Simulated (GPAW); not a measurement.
# SiO2 (Stishovite): accuracy against cost in an optics calculation

Aim: the k-mesh of the sum at mesh points that the static response and the spectrum of SiO2 (Stishovite) need.

Main program and level: GPAW 26.7.0; DFT, PBE, plane-wave PAW (GPAW data sets), scalar-relativistic, RPA, optical limit.

### 1. Set-up

Symmetry: P4_2/mnm, No. 136, tetragonal system. Conventional cell: a = 4.177 Å, b = 4.177 Å, c = 2.665 Å, α = 90.00°, β = 90.00°, γ = 90.00°. Nearest to Si lie 6 O at 1.76 to 1.81 Å. O has 3 Si at 1.76 to 1.81 Å nearest. Farther neighbours and most contacts between anions are not listed.

### 2. Ground state

First the ground state: is it a metal or has it a gap?

gs.py

```python
from ase import Atoms
from ase.dft.bandgap import bandgap
from gpaw import GPAW, PW, FermiDirac

atoms = Atoms(['Si', 'Si', 'O', 'O', 'O', 'O'],
              cell=[[4.177300000000, 0.000000000000, 0.000000000000],
                    [0.000000000000, 4.177300000000, 0.000000000000],
                    [0.000000000000, 0.000000000000, 2.665200000000]],
              scaled_positions=[[0.500000000000, 0.500000000000, 0.500000000000],
                                [0.000000000000, 0.000000000000, 0.000000000000],
                                [0.805900000000, 0.194100000000, 0.500000000000],
                                [0.694100000000, 0.694100000000, 0.000000000000],
                                [0.194100000000, 0.805900000000, 0.500000000000],
                                [0.305900000000, 0.305900000000, 0.000000000000]],
              pbc=[True, True, True])
atoms.calc = GPAW(mode=PW(550), xc='PBE', kpts={'size': (6, 6, 9), 'gamma': True},
                  occupations=FermiDirac(0.05), maxiter=150, txt='gs.txt')
print('energy (eV)', atoms.get_potential_energy())
print('Fermi level (eV)', atoms.calc.get_fermi_level())
print('valence electrons', atoms.calc.get_number_of_electrons())
print('gap (eV)', bandgap(atoms.calc, output=None)[0])
print('direct gap (eV)', bandgap(atoms.calc, direct=True, output=None)[0])
atoms.calc.write('gs.gpw')
```

The run is started by

```bash
$ OMP_NUM_THREADS=1 python gs.py
```

Numbers of over 12 decimals in the logs are rounded to 6 here.

The log of the run:

```text
__  _  _
 | _ |_)|_||  |
 |__||  | ||/\| - 26.7.0

Versions:
  Python: 3.12.14
  ASE:    3.29.0
  Numpy:  2.5.5
  Scipy:  1.18.1
  Libxc:  7.0.0

Input parameters:
  mode=PW(ecut=550.0),
  kpts=MonkhorstPack(size=(6, 6, 9), gamma=True),
  maxiter=150,
  occupations=Occupations(name='fermi-dirac', width=0.05, fixmagmom=False),
  xc=XC(name='PBE')

Diagonalizing LCAO Hamiltonian
Converting LCAO to pw mode
    .---------.
[...]
|          8 |         3.370 |     2.000 |
|          9 |         3.645 |     2.000 |
[...]
|         22 |        23.112 |     0.000 |
|         23 |        23.112 |     0.000 |

Gap: 5.661 eV
Transition (v -> c):
  (s=0, k=0, n=15, [0.00, 0.00, 0.00]) -> (s=0, k=0, n=16, [0.00, 0.00, 0.00])
No difference between direct/indirect transitions

--- standard output ---
energy (eV) -45.967177
Fermi level (eV) 9.854972
valence electrons 32.0
gap (eV) 5.660992
direct gap (eV) 5.660992
[key lines of the parts left out:]
Converged in 8 steps
Free energy:     -45.967177
dipole moment: (-8.902754, -8.902754, -20.595077)  # |e|*Ang
```

It took 32 s on 1 thread of Arm Neoverse V1, shared host; peak memory 0.19 GiB.

There is a gap, 5.66 eV on this mesh (points off the mesh can give less), so no carriers' term is needed.

### 3. Bands for the response

The response needs many more empty bands than the density does.

nscf.py

```python
from ase.dft.bandgap import bandgap
from gpaw import GPAW, FermiDirac

calc = GPAW('gs.gpw').fixed_density(kpts={'size': (8, 8, 12), 'gamma': True}, nbands=49, convergence={'bands': 43},
                                    occupations=FermiDirac(0.001), txt='nscf.txt')
print('gap (eV)', bandgap(calc, output=None)[0])
print('direct gap (eV)', bandgap(calc, direct=True, output=None)[0])
print('top band over the Fermi level (eV)', min(calc.get_eigenvalues(kpt=k)[42] for k in range(len(calc.get_ibz_k_points()))) - calc.get_fermi_level())
calc.write('full.gpw', mode='all')
```

The run is started by

```bash
$ OMP_NUM_THREADS=1 python nscf.py
```

The log of the run:

```text
Diagonalizing LCAO Hamiltonian
Converting LCAO to pw mode
convergence criteria:
- Maximum integral of absolute [eigenst]ate change: 4e-08 eV^2 / valence electron
maximum number of iterations: 150

SCF iterations
|iter     |      energy | eigst |  dens |
|iter:   1||             | +3.35 |       |
|iter:   2||             | +2.15 |       |
|iter:   3||             | +1.12 |       |
[...]
|iter:  11||             | -6.50 |       |
|iter:  12||             | -7.28 |       |
|iter:  13||             | -7.90c|       |
SCF steps: 13
  __  _  _
 | _ |_)|_||  |
 |__||  | ||/\| - 26.7.0

Versions:
  Python: 3.12.14
  ASE:    3.29.0
  Numpy:  2.5.5
  Scipy:  1.18.1
  Libxc:  7.0.0

Input parameters:
  mode=PW(ecut=550.0),
  convergence={'bands': 43},
  gpts=array([24, 24, 15]),
  kpts=MonkhorstPack(size=(8, 8, 12), gamma=True),
  maxiter=150,
  nbands=49,
  occupations=Occupations(name='fermi-dirac', width=0.001, fixmagmom=False),
  parallel={},
  xc=XC(name='PBE')

--- standard output ---
gap (eV) 5.660992
direct gap (eV) 5.660992
top band over the Fermi level (eV) 28.261268
```

Elapsed: 3.3 min, on 1 thread; peak memory 0.36 GiB.

### 4. Dielectric function, RPA

Local fields let the induced charge screen the field inside the cell, which as a rule lowers ε, most along directions where the density is uneven.

df.py

```python
from gpaw.response.df import DielectricFunction

df = DielectricFunction('full.gpw', frequencies={'type': 'nonlinear', 'domega0': 0.03, 'omega2': 8},
                        ecut=70,
                        eta=0.12,
                        nbands=43,
                        txt='df.txt')
for direction in ['x', 'z']:
    df.get_dielectric_function(xc='RPA', direction=direction, filename=f'df_{direction}.csv')
```

The run is started by

```bash
$ OMP_NUM_THREADS=1 python df.py
```

The log of the run:

```text
Using integrator: PointIntegrator
NonLinearFrequencyDescriptor(from 0.000 to 57.539 eV, 483 points)
Nonperiodic BCs:  [False False False]
Using integrator: PointIntegrator
NonLinearFrequencyDescriptor(from 0.000 to 57.539 eV, 483 points)
Nonperiodic BCs:  [False False False]

Calculating chi0 body with:
    Ground state adapter containing:
    Number of spins: 1
    Number of kpoints: 768
    Number of irreducible kpoints: 147
    Number of completely occupied states: 16
    Number of partially occupied states: 16

    Linear response parametrization:
    q_c: [0.0, 0.0, 0.0]
[...]
Calculating chi0 optical extensions with:
    Ground state adapter containing:
    Number of spins: 1
    Number of kpoints: 768
    Number of irreducible kpoints: 147
    Number of completely occupied states: 16
    Number of partially occupied states: 16

    Linear response parametrization:
    Number of frequency points: 483
    Planewave cutoff: 70.0
    Number of bands: 43
    Number of planewaves: 67
    Broadening (eta): 0.12
Integrating chi0 head and wings.

Symmetries of q_c:
    Direct symmetries (Uq -> q): 8
    Indirect symmetries (TUq -> q): 0
In total 8 allowed symmetries.

147 groups of equivalent kpoints. 80.859375% reduction.

Integral kind: spectral function wings
```

Run time: 32 s. Hardware: 1 thread; peak memory 0.31 GiB.

Values under the direct gap are tails of Lorentzian lines. The Im ε by photon energy; read off at these points:

```
photon energy (eV)    E ∥ x    E ∥ z
              0.00        0        0
              0.50  0.00150  0.00153
              1.00  0.00303  0.00310
              1.50  0.00464  0.00473
              2.00  0.00637  0.00646
              2.50  0.00829  0.00833
              3.00   0.0105   0.0104
              3.50   0.0130   0.0128
              4.00   0.0162   0.0155
              4.50   0.0202   0.0187
              5.00   0.0259   0.0227
              5.50   0.0349   0.0277
              6.00   0.0599   0.0345
              6.50    0.190   0.0454
              7.00    0.425   0.0640
              7.50    0.710    0.142
              8.00    0.677    0.256
              8.50    0.843    0.690
              9.00     1.16     1.19
              9.50     1.98     1.01
             10.00     2.28     1.95
             10.50     2.64     2.80
             11.00     2.14     2.83
             11.50     2.72     4.55
             12.00     3.97     6.16
             12.34     4.50     8.25
             12.42     4.33     8.48
             12.50     4.23     8.16
             13.00     3.93     6.85
             13.50     4.14     5.25
```

The Im ε (E ∥ x) has a distinct peak at 12.3 eV. 

### 5. K-mesh of the sum at mesh points

A plain sum over mesh points converges slowly, because sharp features of the joint density of states are sampled at few places.

Edit df.py of step 4 so:

```diff
@@ -7,3 +7,3 @@
                         txt='df.txt')
-for direction in ['x', 'z']:
+for direction in ['x']:
     df.get_dielectric_function(xc='RPA', direction=direction, filename=f'df_{direction}.csv')
```

Each run of this series follows a band step on its own mesh, and only the first axis is run.

```
k-mesh of the sum at mesh points  electronic dielectric constant ε∞ along x  against the last (%)  curve against the last (%)     time  memory (GiB)
                           3×3×5                                      3.216                 +0.34                        24.0     22 s          0.29
                           4×4×6                                      3.206                 +0.06                        11.9     47 s          0.29
                           5×5×7                                      3.205                 +0.02                         9.3     57 s          0.29
                           6×6×9                                      3.205                 +0.00                         5.9  1.7 min           0.3
                          7×7×10                                      3.205                 +0.00                         5.4  2.4 min           0.3
                          8×8×12                                      3.204                 +0.00                         4.8  3.8 min          0.31
                          9×9×14                                      3.204                 +0.00                         0.0  5.1 min          0.32
```

The curve's departure is the area between Im ε of a run and of the last, over the area under the last, as far as both reach. Times are for 1 thread of Arm Neoverse V1, shared host, the bands' step included.

The Im ε has structure finer than the step of the table below, so its rows give means over 0.5 eV, whole bins alone (the curve runs from 0 to 14.0 eV). Peaks (eV: height): 3×3×5 6.49: 1.28, 8.45: 1.56, 10.03: 3.67, 11.25: 4.22, 12.42: 5.28; 6×6×9 10.17: 2.95, 12.67: 4.80; 9×9×14 12.34: 4.50.

The runs together. Im ε against photon energy; means over each step:

```
photon energy (eV)    3×3×5    6×6×9   9×9×14
               0.5  0.00154  0.00150  0.00150
               1.0  0.00312  0.00303  0.00303
               1.5  0.00479  0.00464  0.00464
               2.0  0.00659  0.00638  0.00638
               2.5  0.00861  0.00830  0.00830
               3.0   0.0110   0.0105   0.0105
               3.5   0.0138   0.0131   0.0131
               4.0   0.0173   0.0162   0.0162
               4.5   0.0223   0.0203   0.0203
               5.0   0.0301   0.0261   0.0260
               5.5   0.0466   0.0355   0.0354
               6.0    0.124   0.0629   0.0622
               6.5    0.765    0.208    0.177
               7.0    0.174    0.404    0.466
               7.5    0.178    0.612    0.603
               8.0    0.795    0.780    0.702
               8.5     1.14    0.823    0.859
               9.0    0.769     1.21     1.30
               9.5     1.76     1.96     1.83
              10.0     3.27     2.47     2.46
              10.5     1.87     2.35     2.39
              11.0     2.86     2.26     2.28
              11.5     2.99     2.82     2.90
              12.0     3.02     3.84     3.77
              12.5     4.72     4.50     4.33
              13.0     4.29     4.21     4.23
              13.5     3.36     3.64     3.95
```

Even the cheapest run, 3×3×5, lies within 1 % of the last. The whole curve is within 5 % from 8×8×12 on.

### 6. Outcome

| Item | Value |
| --- | --- |
| k-mesh of the sum at mesh points | 3×3×5 (3.216, 22 s) |

Settings that hold the static response within 1 %: k-mesh of the sum at mesh points: 3×3×5. The cheapest run is off by 0.3 %. For the whole curve within 5 %: k-mesh of the sum at mesh points: 8×8×12. The other settings weren't varied here. Convergence concerns the numerics only. Excitons and phonon-assisted transitions are missing; PBE gaps are as a rule too small, which pulls the onset down and ε∞ up. The sum runs over mesh points, so small or evenly spaced maxima can still be ripples of the mesh. In this version of GPAW the matrix elements of the optical limit are incomplete, which can lower ε − 1 by up to a tenth where first-row anions or d states rule, and shift it by more in d metals.

[Machine, clock and banner lines and Python warnings are left out of the logs.]

[Logs are printed without paths, hosts, clocks, repeated set-up lines and the standing remarks that a program may print on its own settings, such as how far it seeks lower states.]

[Hosts, paths, dates, database ids (printed as entryN), source tags and the programs' standing remarks are cut or masked in the printed files.]
